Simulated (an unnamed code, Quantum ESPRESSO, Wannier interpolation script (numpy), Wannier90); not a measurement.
## InBi: intrinsic spin Hall effect

Aim: the intrinsic spin Hall conductivity of InBi and its change with filling.

Calculated with the unnamed code; PBE, plane waves, spinors with spin–orbit coupling; Wannier interpolation.

The database entry behind the starting cell differs from later determinations by our own check (an axis about 1.4 % long against later determinations), so it need not match the best structure at ambient conditions.

### Step 1. Set-up

Symmetry: P4/nmm, No. 129, tetragonal system. The conventional cell has a = 4.959 Å, b = 4.959 Å, c = 4.840 Å, α = 90.00°, β = 90.00°, γ = 90.00°. In has 4 Bi at 3.12 Å nearest. Nearest to Bi lie 4 In at 3.12 Å. Farther neighbours are not listed.

The cell is taken from the Crystallography Open Database. 

### Step 2. Self-consistent run

A spin Hall current needs spin–orbit coupling here, so the states are spinors from the start. The run fixes the density and the energy scale for the windows of the Wannier step. A path through the zone is solved too, as a test for the model.

input.yaml

```yaml
crystal:
  lattice:
    - [4.9589, 0.0, 0.0]
    - [0.0, 4.9589, 0.0]
    - [0.0, 0.0, 4.8396]
  atoms:
    - { symbol: In, position: [0.0, 0.0, 0.0] }
    - { symbol: In, position: [0.5, 0.5, 0.0] }
    - { symbol: Bi, position: [0.0, 0.5, 0.3918] }
    - { symbol: Bi, position: [0.5, 0.0, 0.6082] }
kpoints:
  mp_grid: { grid: [4, 4, 4] }
  band_path:
    path:
      - [0.0, 0.0, 0.0]
      - [0.0, 0.5, 0.0]
      - [0.5, 0.5, 0.0]
      - [0.0, 0.0, 0.0]
      - [0.0, 0.0, 0.5]
      - [0.0, 0.5, 0.5]
    npoints: 15
scf:
  occupations: { method: fermi_dirac, width: 0.05 }
  n_extra_bands: 18
  max_iter: 120
hamiltonian:
  xc: pbe
magnetization:
  noncollinear: true
  spin_orbit: true
output:
  write_bands: true
  eigenvalues: true
checkpoint:
  write: ck
```

On the command line:

```
$ dft run input.yaml --threads 4 --pin off --max-ram 9216MiB --backend cpu --events-out ev --progress --plain --runs-dir out
```

Numbers of over 12 decimals in the logs are rounded to 6 here.

The program printed:

```text
scf.n_extra_bands = 18 over 56 filled bands (N_el = 56.0): the run solves 74 bands
Engine: dft, x86_64-unknown-linux-gnu
Pseudopotentials: kind: paw_fr
Pseudopotential: In, paw_fr, valence charge 13, recommended cutoff 420 eV (normal), In.paw#standard-fr
Pseudopotential: Bi, paw_fr, valence charge 15, recommended cutoff 420 eV (normal), Bi.paw#standard-fr
Functional definition: PBE
  parameter kappa = 0.804
  parameter beta = 0.066725
  exchange = pbe_x(kappa = kappa, mu = beta*pi^2/3)
  correlation = pbe_c(beta = beta)
non-collinear run that drives no moment, with spin-orbit: no starting moment large enough to seed its density (crystal.atoms[].spin), no starting occupations that ask for one, no magnetisation constraint and no magnetic field, so the semilocal B_xc is pinned to zero
Crystal: 4 atoms, lattice volume = 119.009 Å³
Basis set: ecut = 420 eV, 2325 PW (Γ)
Bands: 74, of which v1, the nominal top of the filled ones, is band 56 counted from 1 (55 counted from 0)
Symmetry: 16 space group operations + 16 with time reversal
Magnetic group: BNS 129.412 (UNI 1072), of the structure as read, at distance tolerance 4.9e-5 Å
k-points: 18 of 64
Projection manifold: j_resolved (fully-relativistic pseudo-atomic orbitals)
Non-local potential: In, projectors of the file, l = 0: 2, l = 1: 4, l = 2: 4, l = 3: 4
Non-local potential: Bi, projectors of the file, l = 0: 2, l = 1: 4, l = 2: 4, l = 3: 4
PAW form: soft (Blöchl's): semilocal exchange-correlation on the pseudo side does not see the compensation charge
PAW one-centre angular grid: In, 590 points (default); XC on 64 Gauss nodes
PAW one-centre angular grid: Bi, 590 points (default); XC on 96 Gauss nodes
Initial density: superposition of atomic densities (chi_scale 0.1, normalization cell, long waves kept (reshape's long-wave potential 0.00 eV rms))
Initial wavefunctions: pseudopotential atomic-orbital guess
Functional: x = pbe(κ = 0.804, μ = 0.219515), c = pbe(β = 0.066725)
SCF iter   1: F=—  HF=-36076.523639 eV  |F-HF|=—  |Δ(HF+E_count)|=         —  Δρ=1.42e-2  dr2=4.37e-1  dr2_m=0.00e0 (ungated)  ethr=3.10e-3  |M|=0.00e0 ∫|m|=0.00e0 μB  |m|>n=0.0e0 m-floor=0.0e0 τ_xc=0.0e0  β_m=0.30  ⟨swp⟩=6.4  Hψ=3273  notcnv=0  defer=76
preconditioner: auto → Kerker (q_TF=auto, 2.406 Å⁻¹)  [metal: Δε(μ)=0.013 eV  Ē_g=18.424 eV  σ=0.050 eV  W_gap=0.06  n_scr=26 (ndim 8)  ℏωp=25.5 eV  f_vac=0.000  D(μ)=2.09/eV (n_scr^D=6)]
spin=Noncollinear: Kerker preconditioning applied to the charge; magnetization (m_x, m_y, m_z) channels mix plain (no charge-response kernel on spin).
SCF iter   2: F=—  HF=-36076.475787 eV  |F-HF|=—  |Δ(HF+E_count)|=   4.79e-2  Δρ=1.07e-2  dr2=2.67e-1  dr2_m=0.00e0 (ungated)  ethr=7.81e-4  |M|=0.00e0 ∫|m|=0.00e0 μB  |m|>n=0.0e0 m-floor=0.0e0 τ_xc=0.0e0  β_m=0.65  ⟨swp⟩=1.3  Hψ=785  notcnv=0  defer=120
SCF iter   3: F=—  HF=-36076.410898 eV  |F-HF|=—  |Δ(HF+E_count)|=   6.49e-2  Δρ=1.89e-3  dr2=9.65e-3  dr2_m=0.00e0 (ungated)  ethr=4.76e-4  |M|=0.00e0 ∫|m|=0.00e0 μB  |m|>n=0.0e0 m-floor=0.0e0 τ_xc=0.0e0  β_m=0.80  ⟨swp⟩=2.5  Hψ=1200  notcnv=0  defer=154
SCF iter   4: F=—  HF=-36076.408977 eV  |F-HF|=—  |Δ(HF+E_count)|=   1.92e-3  Δρ=5.48e-4  dr2=6.85e-4  dr2_m=0.00e0 (ungated)  ethr=1.72e-5  |M|=0.00e0 ∫|m|=0.00e0 μB  |m|>n=0.0e0 m-floor=0.0e0 τ_xc=0.0e0  β_m=0.90  ⟨swp⟩=2.1  Hψ=745  notcnv=0  defer=164
SCF iter   5: F=—  HF=-36076.408916 eV  |F-HF|=—  |Δ(HF+E_count)|=   6.13e-5  Δρ=2.01e-4  dr2=8.95e-5  dr2_m=0.00e0 (ungated)  ethr=1.22e-6  |M|=0.00e0 ∫|m|=0.00e0 μB  |m|>n=0.0e0 m-floor=0.0e0 τ_xc=0.0e0  β_m=0.95  ⟨swp⟩=2.6  Hψ=940  notcnv=0  defer=164
SCF iter   6: F=—  HF=-36076.408981 eV  |F-HF|=—  |Δ(HF+E_count)|=   6.46e-5  Δρ=5.58e-5  dr2=4.98e-6  dr2_m=0.00e0 (ungated)  ethr=1.60e-7  |M|=0.00e0 ∫|m|=0.00e0 μB  |m|>n=0.0e0 m-floor=0.0e0 τ_xc=0.0e0  β_m=0.97  ⟨swp⟩=2.4  Hψ=1137  notcnv=0  defer=164
SCF iter   7: F=—  HF=-36076.408981 eV  |F-HF|=—  |Δ(HF+E_count)|=   3.04e-7  Δρ=1.62e-5  dr2=4.53e-7  dr2_m=0.00e0 (ungated)  ethr=8.89e-9  |M|=0.00e0 ∫|m|=0.00e0 μB  |m|>n=0.0e0 m-floor=0.0e0 τ_xc=0.0e0  β_m=0.97  ⟨swp⟩=2.0  Hψ=916  notcnv=0  defer=164
SCF iter   8: F=-36076.408981 eV  HF=-36076.408981 eV  |F-HF|=1.18e-8  |Δ(HF+E_count)|=   6.58e-8  Δρ=6.15e-6  dr2=5.59e-8  dr2_m=0.00e0 (ungated)  ethr=1.79e-10  |M|=0.00e0 ∫|m|=0.00e0 μB  |m|>n=0.0e0 m-floor=0.0e0 τ_xc=0.0e0  ⟨swp⟩=11.7  Hψ=2948  notcnv=0
SCF 1 converged in 8 iterations: F = -36076.408981 eV  dr2 = 5.59e-8
  greatest PAW one-centre occupation: 0.986 electrons in one spin orbital (limit 2), on the Bi atom at site 2 (counted from 0), in its partial waves of l = 2
NSCF: frozen V_eff on 76 k-points
SCF converged after 8 iterations
Magnetization: |M| = 0.0000 μB,  M = (+0.0000, +0.0000, +0.0000) μB
Absolute magnetization: 0.0000 μB (∫|m|)
  site 0: m = (+0.0000, +0.0000, +0.0000) μB, |m| = 0.0000 μB  (R = 1.29 Å)
  site 1: m = (+0.0000, +0.0000, +0.0000) μB, |m| = 0.0000 μB  (R = 1.29 Å)
  site 2: m = (+0.0000, +0.0000, +0.0000) μB, |m| = 0.0000 μB  (R = 1.29 Å)
  site 3: m = (+0.0000, +0.0000, +0.0000) μB, |m| = 0.0000 μB  (R = 1.29 Å)
Free energy (F): -36076.408981 eV
Harris-Foulkes:  -36076.408981 eV  (|F-HF|=1.18e-8)
Internal energy: -36076.391086 eV  (E = F + TS)
E sigma→0 (E₀):  -36076.400034 eV
Entropy (-TS):   -0.017895 eV (-4.474 meV/atom)
Fermi energy:    10.370513 eV
--- Per-component energies (eV) ---
  E_band       = -236.649179
  E_kinetic    = 1091.984986
  E_local      = -5164.094158  (includes V_loc(G=0)·N_el)
  E_nonlocal   = 1853.287910
  E_hartree    = 1822.466934
  E_xc         = -736.343592
  E_vxc        = -490.183100  (∫ρ·V_xc dr)
  E_paw        = -29720.200526  (= ΣΔE_a)
  E_vpaw       = -1172.580121  (= ΣTr[D̂ρ^β])
  E_aug_tail   = -0.000703  (compensation charges beyond the density's cutoff)
  E_ewald      = -5223.491938
  E_smearing   = -0.017895  (= −TS)
  E_closure    = -0.000000  (closes the sum)
  Σ components = -36076.408981   (vs F -36076.408981, Δ=0.00e0)
--- Band table (eV; the first three rows and the last of 18) ---
  k-point 0: bands = [... 52 lower, 7.9809, 7.9809, 10.6585, 10.6585, 10.9934, 10.9934, 12.0139, 12.0139, ... 14 higher]
  k-point 1: bands = [... 52 lower, 9.1782, 9.1782, 10.3691, 10.3691, 10.8022, 10.8022, 10.9768, 10.9768, ... 14 higher]
  k-point 2: bands = [... 52 lower, 8.9795, 8.9795, 9.1692, 9.1692, 9.5845, 9.5845, 11.3086, 11.3086, ... 14 higher]
  k-point 17: bands = [... 52 lower, 6.7233, 6.7233, 6.7233, 6.7233, 13.9590, 13.9590, 13.9590, 13.9590, ... 14 higher]
```

Elapsed: 39 s, on 4 threads of Intel Xeon at 2.70GHz, shared host; peak memory 1.2 GiB; 2.4 min of CPU time.

Numbers from this step:

```
Fermi energy : 10.37 eV
```

The run, held to time reversal, converged; its Fermi energy lies at 10.37 eV on this program's zero.

### Step 3. Wannier functions

The dense sums are done on a tight-binding model made from this coarse mesh. The frozen window covers the Fermi energy, where the model has to be best; the outer window reaches high to give the trial orbitals states to project on.

Trial orbitals: In 5s, In 5p, Bi 6s and Bi 6p (32 spinor functions). The windows are counted from the Fermi energy of the run before: outer to 12.1 eV above it, frozen to 2.0 eV.

input.yaml, the sections that differ from step 2:

```yaml
kpoints:
  mp_grid: { grid: [4, 4, 4] }
checkpoint:
  read: ck
output:
  wannier:
    kmesh: [3, 3, 3]
    projections:
      - { species: In, l: s, shell: 5 }
      - { species: In, l: p, shell: 5 }
      - { species: Bi, l: s, shell: 6 }
      - { species: Bi, l: p, shell: 6 }
    seedname: w
    disentanglement:
      window: [-1.9, 22.49]
      frozen_window: [-1.9, 12.37]
      conv_tol: 1.0e-07
      mix: 1.0
    minimise: true
    conv_tol: 1.0e-05
    max_iter: 1500
    write_tb: true
# crystal, scf, hamiltonian, magnetization: as in step 2
```

The program printed:

```text
[...]
Crystal: 4 atoms, lattice volume = 119.009 Å³
Basis set: ecut = 420 eV, 2325 PW (Γ)
Bands: 74, of which v1, the nominal top of the filled ones, is band 56 counted from 1 (55 counted from 0)
Symmetry: 16 space group operations + 16 with time reversal
[...]
k-points: 18 of 64
Projection manifold: j_resolved (fully-relativistic pseudo-atomic orbitals)
[...]
Stability of the state it starts from, as read at its close in the noncollinear treatment: not read negative (Ritz values of 1 − χ₀K, real part plus size of imaginary part, from 1.0 to 1.1, by its mixing steps under the symmetry group of the SCF that read it)
[...]
iter 1 solved again at ethr=3.78e-7 eV; its pass at ethr=3.10e-3 eV (dr2=2.12e-4 eV) is discarded
SCF iter   1: F=—  HF=-36076.408919 eV  |F-HF|=—  |Δ(HF+E_count)|=         —  Δρ=5.85e-6  dr2=5.44e-8  dr2_m=0.00e0 (ungated)  ethr=3.78e-7  |M|=0.00e0 ∫|m|=0.00e0 μB  |m|>n=0.0e0 m-floor=0.0e0 τ_xc=0.0e0  β_m=0.30  ⟨swp⟩=5.6  Hψ=5076  notcnv=0  defer=2
eigensolver tolerance schedule: the retry pair's looser diagonalisation over-reported the residual by 3893.22 of it (diagonalisation noise at 0.91 of the residual, at the tolerance the schedule requests for it); recorded, not acted on — ethr = c·dr2/N_el stays at c = 1.0e-1
[...]
SCF iter   2: F=—  HF=-36076.408981 eV  |F-HF|=—  |Δ(HF+E_count)|=   6.23e-5  Δρ=5.08e-6  dr2=3.99e-8  dr2_m=0.00e0 (ungated)  ethr=9.71e-11  |M|=0.00e0 ∫|m|=0.00e0 μB  |m|>n=0.0e0 m-floor=0.0e0 τ_xc=0.0e0  β_m=0.65  ⟨swp⟩=9.2  Hψ=2782  notcnv=0
SCF iter   3: F=-36076.408981 eV  HF=-36076.408981 eV  |F-HF|=9.41e-9  |Δ(HF+E_count)|=   1.89e-8  Δρ=3.75e-6  dr2=9.61e-9  dr2_m=0.00e0 (ungated)  ethr=7.12e-11  |M|=0.00e0 ∫|m|=0.00e0 μB  |m|>n=0.0e0 m-floor=0.0e0 τ_xc=0.0e0  ⟨swp⟩=1.0  Hψ=1743  notcnv=0
SCF 1 converged in 3 iterations: F = -36076.408981 eV  dr2 = 9.61e-9
[...]
NSCF: frozen V_eff on 9 k-points
WARN: eigensolver did not converge in 7 slots of this pass, the one above among them; of largest residual over every band (k=3): 2 band(s) unlocked (lowest unlocked band 72, counted from 0; max residual 4.77e-3 eV among the unlocked bands, 4.77e-3 eV over every band); of lowest unlocked band (k=0): band 69
the Wannier pass solved 9 of the 27 points of its mesh, and has the states at the others by symmetry: states obtained by the crystal's operations at points that were solved too leave a residual of 6.06e-13 eV (read by the count's bands and the next), within 8.33e-6 eV
[...]
SCF converged after 3 iterations
Magnetization: |M| = 0.0000 μB,  M = (+0.0000, +0.0000, +0.0000) μB
Absolute magnetization: 0.0000 μB (∫|m|)
  site 0: m = (+0.0000, +0.0000, +0.0000) μB, |m| = 0.0000 μB  (R = 1.29 Å)
  site 1: m = (+0.0000, +0.0000, +0.0000) μB, |m| = 0.0000 μB  (R = 1.29 Å)
  site 2: m = (+0.0000, +0.0000, +0.0000) μB, |m| = 0.0000 μB  (R = 1.29 Å)
  site 3: m = (+0.0000, +0.0000, +0.0000) μB, |m| = 0.0000 μB  (R = 1.29 Å)
Free energy (F): -36076.408981 eV
[...]
Internal energy: -36076.391087 eV  (E = F + TS)
E sigma→0 (E₀):  -36076.400034 eV
Entropy (-TS):   -0.017895 eV (-4.474 meV/atom)
Fermi energy:    10.370503 eV
[...]
--- Band table (eV; the first three rows and the last of 18) ---
  k-point 0: bands = [... 52 lower, 7.9809, 7.9809, 10.6585, 10.6585, 10.9933, 10.9933, 12.0139, 12.0139, ... 14 higher]
  k-point 1: bands = [... 52 lower, 9.1782, 9.1782, 10.3691, 10.3691, 10.8022, 10.8022, 10.9768, 10.9768, ... 14 higher]
  k-point 2: bands = [... 52 lower, 8.9795, 8.9795, 9.1693, 9.1693, 9.5845, 9.5845, 11.3086, 11.3086, ... 14 higher]
  k-point 17: bands = [... 52 lower, 6.7233, 6.7233, 6.7233, 6.7233, 13.9590, 13.9590, 13.9590, 13.9590, ... 14 higher]
Wannier search: line search 1 of at most 1500: gauge-dependent spread (as the search counts it) 26.4562149 Å², largest recent change 7.2e0 Å² and fall left 3.4e-2 Å² against conv_tol 1.0e-5 Å², 0 stops escaped
WARN: <dir> 540 periodic images of 492 elements of H(R) lie 4.88e-4 to 1.95e-3 Å beyond their element's nearest image, near the 9.77e-4 Å window within which an element is shared among its images; whether they share it moves the interpolated H(k) by 1.8e-1 eV (Frobenius norm, root mean square over the Brillouin zone); at the model's own mesh points H(k) does not change
```

Elapsed: 31 s, on 4 threads; peak memory 0.96 GiB; 100 s of CPU time.

Numbers from this step:

```yaml
gauge_invariant_spread: 56.62 Å²
total_spread: 68.99 Å²
line_searches_of_the_spread: 40
subspace_iterations: 21
mean_miss_of_frozen_states_between_mesh_points: 0.01655 eV
```

The run warns that some states missed the solver's threshold; the test on the path below shows whether that reached the model.

(Part 1 of 2 ends here.)

[Logs and program files are shortened in this print: banners, set-up blocks, solver, clock and traceback lines can be left out without a mark of their own.]

[Logs are printed without paths, hosts, clocks, repeated set-up lines and the standing remarks that a program may print on its own settings, such as how far it seeks lower states.]

[Hosts, paths, dates, database ids (printed as entryN), source tags and the programs' standing remarks are cut or masked in the printed files.]

[Where a cell is said to come from a database of computed structures, the database is the Materials Project.]

[Lattice constants of own cells that a recipe calls measured were typed without a cited source.]

[This study's Quantum ESPRESSO runs used version 7.5.]
